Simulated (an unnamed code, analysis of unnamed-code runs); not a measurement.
**V_K centre (self-trapped hole) in LiF: local vibrational mode, PBE0**

How near does this set-up come to the measured local vibrational mode? Subject: V_K centre (self-trapped hole) in LiF. Set-up: PBE0, 64-site cell, PBE lattice, 420 eV, k: the zone centre alone, relaxed with the hybrid. The model is a cell of 64 host atoms. The frequencies come from force constants among the defect atom and its neighbours, with the masses of the isotopes named. Exact exchange opens the gap, stiffens bonds and lessens the self-interaction error, at many times the cost.

**The experiment.** Stretch of the F2- molecule: 437 cm⁻¹, by Raman (inelastic light scattering) (quoted in “Dependence of polaron migration barriers on the fraction of Fock exchange in hybrid functionals: A systematic study of Vk centers in alkali halides”, 2023, A. S. Tygesen, J. H. Chang, J. M. García-Lastra, quoting earlier work (1978)).

Program: the unnamed code. Level of theory: plane-wave PAW DFT, PBE0; relaxation of all atoms of a defect supercell. Results are calculated unless marked as measured.

In doubt: the hybrid run may have settled on a false gap or state (step 2), so the values of those runs are not to be relied on.

### 1. Starting point

The cell holds 64 atoms: 32 Li and 32 F. Cell: a = 8.134 Å, b = 8.134 Å, c = 8.134 Å, α = 90.0°, β = 90.0°, γ = 90.0°. It derives from LiF (space group Fm-3m). Nearest the centre at fractional (0.250, 0.375, 0.375): F8 at 0.99 Å, F31 at 0.99 Å, Li19 at 1.44 Å, Li12 at 1.44 Å, F21 at 2.49 Å, Li25 at 2.49 Å, F14 at 2.49 Å, Li2 at 2.49 Å. The cell carries charge +1.

The host's primitive cell comes from a first run (plane-wave PAW DFT, PBE; relaxation of the host's cell and atoms): vectors of 2.876, 2.876 and 2.876 Å. That is 8.41 Å³ an atom, 2.9 % over the diffraction cell's volume. The supercell is built on it.

### 2. Relaxation, charge +1

Every later number rests on the structure around the defect, so the atoms are relaxed at the host's lattice first.

File relax/input.yaml:

```yaml
relax:
  f_tol: 0.01
  max_steps: 80
  random_displacement: { amplitude: 0.02, seed: 858 }
crystal:
  lattice:
    - [8.1342575, 0.0, 0.0]
    - [0.0, 8.1342575, 0.0]
    - [0.0, 0.0, 8.1342575]
  atoms:
    - { symbol: Li, position: [0.0, 0.0, 0.0] }
    - { symbol: Li, position: [0.0, 0.25, 0.25] }
    - { symbol: Li, position: [0.25, 0.0, 0.25] }
    - { symbol: Li, position: [0.25, 0.25, 0.0] }
    - { symbol: F, position: [0.0, 0.0, 0.25] }
    - { symbol: F, position: [0.0, 0.25, 0.0] }
    - { symbol: F, position: [0.25, 0.0, 0.0] }
    - { symbol: F, position: [0.25, 0.289044744, 0.289044744] }
    - { symbol: Li, position: [0.0, 0.0, 0.5] }
    - { symbol: Li, position: [0.0, 0.25, 0.75] }
    - { symbol: Li, position: [0.25, 0.0, 0.75] }
    - { symbol: Li, position: [0.25, 0.25, 0.5] }
    - { symbol: F, position: [0.0, 0.0, 0.75] }
    - { symbol: F, position: [0.0, 0.25, 0.5] }
    - { symbol: F, position: [0.25, 0.0, 0.5] }
    - { symbol: F, position: [0.25, 0.25, 0.75] }
    - { symbol: Li, position: [0.0, 0.5, 0.0] }
    - { symbol: Li, position: [0.0, 0.75, 0.25] }
    - { symbol: Li, position: [0.25, 0.5, 0.25] }
    - { symbol: Li, position: [0.25, 0.75, 0.0] }
    - { symbol: F, position: [0.0, 0.5, 0.25] }
    - { symbol: F, position: [0.0, 0.75, 0.0] }
    - { symbol: F, position: [0.25, 0.5, 0.0] }
    - { symbol: F, position: [0.25, 0.75, 0.25] }
    - { symbol: Li, position: [0.0, 0.5, 0.5] }
    - { symbol: Li, position: [0.0, 0.75, 0.75] }
    - { symbol: Li, position: [0.25, 0.5, 0.75] }
    - { symbol: Li, position: [0.25, 0.75, 0.5] }
    - { symbol: F, position: [0.0, 0.5, 0.75] }
    - { symbol: F, position: [0.0, 0.75, 0.5] }
    - { symbol: F, position: [0.25, 0.460955256, 0.460955256] }
    - { symbol: F, position: [0.25, 0.75, 0.75] }
    - { symbol: Li, position: [0.5, 0.0, 0.0] }
    - { symbol: Li, position: [0.5, 0.25, 0.25] }
    - { symbol: Li, position: [0.75, 0.0, 0.25] }
    - { symbol: Li, position: [0.75, 0.25, 0.0] }
    - { symbol: F, position: [0.5, 0.0, 0.25] }
    - { symbol: F, position: [0.5, 0.25, 0.0] }
    - { symbol: F, position: [0.75, 0.0, 0.0] }
    - { symbol: F, position: [0.75, 0.25, 0.25] }
    - { symbol: Li, position: [0.5, 0.0, 0.5] }
    - { symbol: Li, position: [0.5, 0.25, 0.75] }
    - { symbol: Li, position: [0.75, 0.0, 0.75] }
    - { symbol: Li, position: [0.75, 0.25, 0.5] }
    - { symbol: F, position: [0.5, 0.0, 0.75] }
    - { symbol: F, position: [0.5, 0.25, 0.5] }
    - { symbol: F, position: [0.75, 0.0, 0.5] }
    - { symbol: F, position: [0.75, 0.25, 0.75] }
    - { symbol: Li, position: [0.5, 0.5, 0.0] }
    - { symbol: Li, position: [0.5, 0.75, 0.25] }
    - { symbol: Li, position: [0.75, 0.5, 0.25] }
    - { symbol: Li, position: [0.75, 0.75, 0.0] }
    - { symbol: F, position: [0.5, 0.5, 0.25] }
    - { symbol: F, position: [0.5, 0.75, 0.0] }
    - { symbol: F, position: [0.75, 0.5, 0.0] }
    - { symbol: F, position: [0.75, 0.75, 0.25] }
    - { symbol: Li, position: [0.5, 0.5, 0.5] }
    - { symbol: Li, position: [0.5, 0.75, 0.75] }
    - { symbol: Li, position: [0.75, 0.5, 0.75] }
    - { symbol: Li, position: [0.75, 0.75, 0.5] }
    - { symbol: F, position: [0.5, 0.5, 0.75] }
    - { symbol: F, position: [0.5, 0.75, 0.5] }
    - { symbol: F, position: [0.75, 0.5, 0.5] }
    - { symbol: F, position: [0.75, 0.75, 0.75] }
total_charge: 1
basis:
  ecutwfc: 420
  xc_grid: 2
hamiltonian:
  xc: pbe0
kpoints:
  mp_grid: { grid: [1, 1, 1] }
magnetization:
  spin_polarized: true
  initial_magnetization: 1
  spin_locking: { lock_magnetization: hard }
scf:
  occupations: { method: fermi_dirac, width: 0.01 }
  max_iter: 120
output:
  forces: true
checkpoint:
  write: "../relax.run"
  compress: false
  write_wavefunctions: true
  write_every: 100000
```

On the command line:

```console
$ dft run input.yaml --threads 4 --pin off --max-ram 7536MiB --backend cpu --events-out ev --progress --plain --runs-dir out
```

Numbers of over 12 decimals in the logs are rounded to 6 here.

The program printed:

```text
[... repeated set-up lines and file paths are left out, and long positions are rounded to six places ...]
Engine: dft, x86_64-unknown-linux-gnu
Pseudopotentials: kind: paw
Pseudopotential: Li, paw, valence charge 3, recommended cutoff 420 eV (normal), Li.paw
Pseudopotential: F, paw, valence charge 7, recommended cutoff 420 eV (normal), F.paw
Functional definition: PBE0
  parameter a = 0.25
  parameter kappa = 0.804
  parameter beta = 0.066725
  exchange = (1 - a)*pbe_x(kappa = kappa, mu = beta*pi^2/3) + a*exact_x
  correlation = pbe_c(beta = beta)
Crystal: 64 atoms, lattice volume = 538.212 Å³
Basis set: ecut = 420 eV, 10443 PW (Γ), exchange–correlation on 120×120×120 points (8 copies of the dense FFT grid, shifted against one another)
Bands: 224, of which v1, the nominal top of the filled ones, is band 160 counted from 1 (159 counted from 0)
Symmetry: 1 space group operations
k-points: 1
Non-local potential: Li, projectors of the file, l = 0: 3, l = 1: 2, l = 2: 1
Non-local potential: F, projectors of the file, l = 0: 2, l = 1: 2, l = 2: 1
PAW form: soft (Blöchl's): semilocal exchange-correlation on the pseudo side does not see the compensation charge
PAW frozen core: F, regenerated for the run's functional, and the local potential with it (the file was generated under x = pbe(κ = 0.804, μ = 0.219515), c = pbe(β = 0.066725))
PAW one-centre angular grid: Li, 110 points (default); XC on 64 Gauss nodes
PAW one-centre angular grid: F, 110 points (default); XC on 64 Gauss nodes
Initial density: superposition of atomic densities (chi_scale 0.1, normalization cell, long waves kept (reshape's long-wave potential 0.10 eV rms))
Starting moments: Σ|m| = 1 μB on 64 of 64 sites
Initial wavefunctions: pseudopotential atomic-orbital guess
Functional: x = pbe(κ = 0.804, μ = 0.219515), c = pbe(β = 0.066725), warm-up for x = 0.75 pbe(κ = 0.804, μ = 0.219515) + 0.25 exact, c = pbe(β = 0.066725)
iter 1 solved again at ethr=3.98e-3 eV; its pass at ethr=1.00e-1 eV (dr2=1.27e1 eV) is discarded
SCF iter   1: F=—  HF=-32516.551049 eV  |F-HF|=—  |Δ(HF+E_count)|=         —  Δρ=3.98e-2 (↑2.70e-2 ↓3.98e-2)  dr2=1.28e1  dr2_m=9.95e-1  M=1.000 μB ∫|m|=1.044 μB  β_m=0.30  ethr=3.98e-3  ⟨swp⟩=9.0  Hψ=2396  notcnv=0
preconditioner: auto → none  [insulator: Δε(μ)=0.819 eV  Ē_g=19.107 eV  σ=0.010 eV  W_gap=1.00  n_scr=146 (ndim 8)  ℏωp=25.6 eV  f_vac=0.000  D(μ)=0.00/eV (n_scr^D=0)]
SCF iter   2: F=—  HF=-32516.869001 eV  |F-HF|=—  |Δ(HF+E_count)|=   3.18e-1  Δρ=2.72e-2 (↑2.07e-2 ↓2.72e-2)  dr2=8.00e0  dr2_m=1.46e-1  M=1.000 μB ∫|m|=1.046 μB  β_m=0.33  ethr=3.98e-3  ⟨swp⟩=6.0  Hψ=1039  notcnv=0
spin=Collinear: Kerker preconditioning applied to the charge; magnetization (m = ρ↑ − ρ↓) channel mixes plain (no charge-response kernel on spin).
SCF iter   3: F=—  HF=-32516.455580 eV  |F-HF|=—  |Δ(HF+E_count)|=   4.13e-1  Δρ=1.77e-2 (↑1.45e-2 ↓1.77e-2)  dr2=3.93e0  dr2_m=5.50e-2  M=1.000 μB ∫|m|=1.034 μB  β_m=0.67  ethr=2.51e-3  ⟨swp⟩=3.0  Hψ=902  notcnv=0
SCF iter   4: F=—  HF=-32517.033684 eV  |F-HF|=—  |Δ(HF+E_count)|=   5.78e-1  Δρ=3.05e-2 (↑4.78e-3 ↓3.05e-2)  dr2=4.18e0  dr2_m=1.10e0  M=1.000 μB ∫|m|=1.169 μB  β_m=0.68  ethr=1.23e-3  ⟨swp⟩=5.0  Hψ=1072  notcnv=0
iter 5 solved again at ethr=5.66e-5 eV; its pass at ethr=1.23e-3 eV (dr2=1.80e-1 eV) is discarded
SCF iter   5: F=—  HF=-32516.609245 eV  |F-HF|=—  |Δ(HF+E_count)|=   4.24e-1  Δρ=6.16e-3 (↑2.48e-3 ↓6.16e-3)  dr2=1.77e-1  dr2_m=5.75e-2  M=1.000 μB ∫|m|=1.080 μB  β_m=0.83  ethr=5.66e-5  ⟨swp⟩=9.5  Hψ=1966  notcnv=0
SCF iter   6: F=—  HF=-32516.630795 eV  |F-HF|=—  |Δ(HF+E_count)|=   2.15e-2  Δρ=2.41e-3 (↑1.60e-3 ↓2.41e-3)  dr2=1.05e-1  dr2_m=5.14e-3  M=1.000 μB ∫|m|=1.074 μB  β_m=0.80  ethr=5.54e-5  ⟨swp⟩=5.0  Hψ=1071  notcnv=0
SCF iter   7: F=—  HF=-32516.628090 eV  |F-HF|=—  |Δ(HF+E_count)|=   2.70e-3  Δρ=2.29e-3 (↑1.00e-3 ↓2.29e-3)  dr2=5.76e-2  dr2_m=3.50e-3  M=1.000 μB ∫|m|=1.074 μB  β_m=0.70  ethr=3.28e-5  ⟨swp⟩=5.0  Hψ=1058  notcnv=0
SCF iter   8: F=—  HF=-32516.621238 eV  |F-HF|=—  |Δ(HF+E_count)|=   6.85e-3  Δρ=2.45e-3 (↑4.39e-4 ↓2.45e-3)  dr2=3.42e-2  dr2_m=7.85e-3  M=1.000 μB ∫|m|=1.073 μB  β_m=0.85  ethr=1.81e-5  ⟨swp⟩=6.5  Hψ=1085  notcnv=0  defer=4
SCF iter   9: F=—  HF=-32516.628286 eV  |F-HF|=—  |Δ(HF+E_count)|=   7.05e-3  Δρ=7.82e-3 (↑4.34e-4 ↓7.82e-3)  dr2=3.77e-1  dr2_m=7.55e-2  M=1.000 μB ∫|m|=1.072 μB  β_m=0.68  ethr=1.07e-5  ⟨swp⟩=4.5  Hψ=964  notcnv=0  recentre
SCF iter  10: F=—  HF=-32516.621073 eV  |F-HF|=—  |Δ(HF+E_count)|=   7.21e-3  Δρ=3.40e-3 (↑2.65e-4 ↓3.40e-3)  dr2=6.74e-2  dr2_m=1.44e-2  M=1.000 μB ∫|m|=1.073 μB  β_m=0.64  ethr=1.07e-5  ⟨swp⟩=4.0  Hψ=981  notcnv=0
SCF iter  11: F=—  HF=-32516.618913 eV  |F-HF|=—  |Δ(HF+E_count)|=   2.16e-3  Δρ=6.11e-4 (↑1.01e-4 ↓6.11e-4)  dr2=2.07e-3  dr2_m=4.27e-4  M=1.000 μB ∫|m|=1.068 μB  β_m=0.82  ethr=1.07e-5  ⟨swp⟩=3.0  Hψ=894  notcnv=0
SCF iter  12: F=—  HF=-32516.618756 eV  |F-HF|=—  |Δ(HF+E_count)|=   1.56e-4  Δρ=3.01e-4 (↑8.64e-5 ↓3.01e-4)  dr2=8.42e-4  dr2_m=9.39e-5  M=1.000 μB ∫|m|=1.068 μB  β_m=0.91  ethr=6.48e-7  ⟨swp⟩=7.0  Hψ=958  notcnv=0  defer=5
[...]
SCF 5 converged in 5 iterations: F = -32518.216120 eV  dr2 = 2.71e-8
  Residual-converged pass: ⟨swp⟩=2.0  Hψ=633  notcnv=0  max |occ|·‖R‖ = 2.0e-6 eV (tolerance 3.2e-6 eV)  dr2=2.71e-8  dr2_m=4.42e-9  dr2_onsite=1.58e-9  max |Δocc| = 0.0e0
hybrid outer 4: dexx = +8.823e-7 eV, tail = 9.85e-8 eV, Δε = 1.17e-3 eV (about 5.10e-4 eV left of the loop's levels), ΔF = 1.05e-3 eV/Å (tail 1.06e-3)
this state was not tested for a lower state beside it, because the functional holds exact exchange (a hybrid, or Hartree-Fock), whose exchange loop this test does not read (fock_operator); [...]
relax step   1: F+E_penalty+E_count = -32518.21612050 eV  Δ(F+E_penalty+E_count) = +0.000e0 eV  max|allowed force component| = 1.714e0 eV/Å  Δτ_max = 0.0000 Å  (61 SCF iters, accepted)
[...]
relax step   2: F+E_penalty+E_count = -32519.00323417 eV  Δ(F+E_penalty+E_count) = -7.871e-1 eV  max|allowed force component| = 1.247e0 eV/Å  Δτ_max = 0.0950 Å  (9 SCF iters, dr2 threshold 1.00e-4 eV, accepted)
relax step   3: F+E_penalty+E_count = -32519.44284362 eV  Δ(F+E_penalty+E_count) = -4.396e-1 eV  max|allowed force component| = 6.998e-1 eV/Å  Δτ_max = 0.2000 Å  (9 SCF iters, dr2 threshold 9.72e-5 eV, accepted)
relax step   4: F+E_penalty+E_count = -32519.56354517 eV  Δ(F+E_penalty+E_count) = -1.207e-1 eV  max|allowed force component| = 1.064e-1 eV/Å  Δτ_max = 0.0524 Å  (9 SCF iters, dr2 threshold 1.00e-4 eV, accepted)
relax step   5: F+E_penalty+E_count = -32519.56354719 eV  Δ(F+E_penalty+E_count) = -2.016e-6 eV  max|allowed force component| = 1.062e-1 eV/Å  Δτ_max = 0.0000 Å  (8 SCF iters, accepted)
relax step   6: F+E_penalty+E_count = -32519.57297865 eV  Δ(F+E_penalty+E_count) = -9.431e-3 eV  max|allowed force component| = 2.499e-2 eV/Å  Δτ_max = 0.0166 Å  (9 SCF iters, dr2 threshold 7.06e-7 eV, accepted)
relax step   7: F+E_penalty+E_count = -32519.56745894 eV  Δ(F+E_penalty+E_count) = +5.520e-3 eV  max|allowed force component| = 6.799e-2 eV/Å  Δτ_max = 0.0333 Å  (13 SCF iters, rejected (line search))
[...]
relax step   8: F+E_penalty+E_count = -32519.57549339 eV  Δ(F+E_penalty+E_count) = -2.515e-3 eV  max|allowed force component| = 8.353e-3 eV/Å  Δτ_max = 0.0119 Å  (10 SCF iters, accepted)
hybrid SCF converged: 2 outer / 10 inner (+0 warm-up), last move |dexx| = 1.18e-6 eV, tail = 4.12e-8 eV
Magnetization: 1.0000 μB (160.0000 up, 159.0000 down)
Absolute magnetization: 1.1200 μB (∫|ρ↑−ρ↓|, with the PAW one-centre terms)
Spin contamination: 0.0058 ħ² per cell (⟨S²⟩ above its minimum at these occupations)
Per-site moments (μB) at R_I (Å): [(-1.319278418161967e-5, 0.835435), (-0.000276778, 0.790182), (-4.101387030797974e-5, 0.774489), [... 61 left out ...]
Free energy (F): -32519.575493 eV
Harris-Foulkes:  -32519.575493 eV  (|F-HF|=4.64e-9)
Internal energy: -32519.575493 eV  (E = F + TS)
E sigma→0 (E₀):  -32519.575493 eV
Fermi energy:    0.326033 (↑ 4.538697, ↓ 0.323111) eV
--- Per-component energies (eV) ---
  E_band       = -4769.201232
  E_kinetic    = 7412.800336
  E_local      = -20933.536954  (includes V_loc(G=0)·N_el)
  E_nonlocal   = 1248.530244
  E_hartree    = 7381.813031
  E_xc         = -2259.697697
  E_vxc        = -2898.120568  (∫ρ·V_xc dr)
  E_exx        = -1357.992299  (= α·E_x^exact, valence–valence)
  E_paw        = -6416.562566  (= ΣΔE_a)
  E_vpaw       = -1646.583578  (= ΣTr[D̂ρ^β])
  E_aug_tail   = 0.069446  (compensation charges beyond the density's cutoff)
  E_ewald      = -17594.083149
  E_core_change = -0.915883  (= ΣΔE_core)
  E_smearing   = -0.000000  (= −TS)
  E_closure    = -0.000002  (closes the sum)
  E_deformation_potential = 15.115856  (in the stress; not in F)
  Σ components = -32519.575493   (vs F -32519.575493, Δ=0.00e0)
--- Forces (eV/Å), atoms counted from 1 ---
  atom   1  Li     0.00083025     0.00119033     0.00115412
  atom   2  Li    -0.00053620    -0.00103998    -0.00016730
  [... 5 atoms left out ...]
  atom   8  F      0.00064795    -0.00804983    -0.00767468
  [... 3 atoms left out ...]
  atom  12  Li    -0.00030837    -0.00008377     0.00086654
  [... 1 atom left out ...]
  atom  14  F     -0.00158325    -0.00164012     0.00384597
  [... 4 atoms left out ...]
  atom  19  Li    -0.00072135    -0.00105203    -0.00015467
  [... 1 atom left out ...]
  atom  21  F     -0.00173319     0.00262984    -0.00155845
  [... 3 atoms left out ...]
  atom  25  Li     0.00017886     0.00095776     0.00077423
  [... 5 atoms left out ...]
  atom  31  F      0.00020419     0.00695237     0.00830326
  [... 21 atoms left out ...]
  atom  53  F      0.00249813     0.00220000    -0.00250262
  [... 3 atoms left out ...]
  atom  57  Li    -0.00023217     0.00076623     0.00113337
  [... 7 atoms left out ...]
  max |Σ_I F_I| component: 3.16e-3 eV/Å
--- Band table (eV) ---
  k-point 0 ↑: bands = ["-44.4472", "-44.4407", "-44.4279", "-44.4246", [... 195 left out ...] "17.2401", "17.2597", "17.3014", "17.3041"]
  k-point 0 ↓: bands = ["-44.4476", "-44.4411", "-44.4283", "-44.4250", [... 195 left out ...] "17.2655", "17.2801", "17.3115", "17.3335"]
  guard bands above this table: 21 of the run's 224 bands. The solve was not asked for them (output.publish_guard_bands: true or output.eigenvalues: true publishes all)
--- Relaxed structure (8 steps of the walk, 7 accepted, 0 SCFs on fresh bases) ---
  F+E_penalty+E_count = -32519.57549339 eV   max|allowed force component| = 8.353e-3 eV/Å
  atoms:
    - { symbol: Li, position: [-0.000993, 0.001080, 0.001424] }
    - { symbol: Li, position: [-0.014576, 0.253343, 0.253598] }
    [... 5 atoms left out ...]
    - { symbol: F, position: [0.249945, 0.288774, 0.289056] }
    [... 3 atoms left out ...]
    - { symbol: Li, position: [0.250114, 0.227419, 0.522674] }
    [... 1 atom left out ...]
    - { symbol: F, position: [-0.006073, 0.246883, 0.503125] }
    [... 4 atoms left out ...]
    - { symbol: Li, position: [0.250088, 0.522421, 0.227712] }
    [... 1 atom left out ...]
    - { symbol: F, position: [-0.006059, 0.502834, 0.247194] }
    [... 3 atoms left out ...]
    - { symbol: Li, position: [-0.014610, 0.496402, 0.496765] }
    [... 5 atoms left out ...]
    - { symbol: F, position: [0.249955, 0.461004, 0.461282] }
    [... 21 atoms left out ...]
    - { symbol: F, position: [0.505968, 0.502865, 0.247248] }
    [... 3 atoms left out ...]
    - { symbol: Li, position: [0.514592, 0.496434, 0.496739] }
    [... 7 atoms left out ...]
```

The job ended after 6.9 min (4 threads of Intel Xeon at 2.60GHz (Ice Lake), shared host; peak memory 1.6 GiB; 26 min of CPU time).

(Continued in part 2 of 2.)

[Logs are printed without paths, hosts, clocks, repeated set-up lines and the standing remarks that a program may print on its own settings, such as how far it seeks lower states.]

[Hosts, paths, dates, database ids (printed as entryN), source tags and the programs' standing remarks are cut or masked in the printed files.]

[For some hosts the program warned that the k-mesh of the response run may be too coarse for force constants and the static dielectric constant; such warnings are not shown here.]
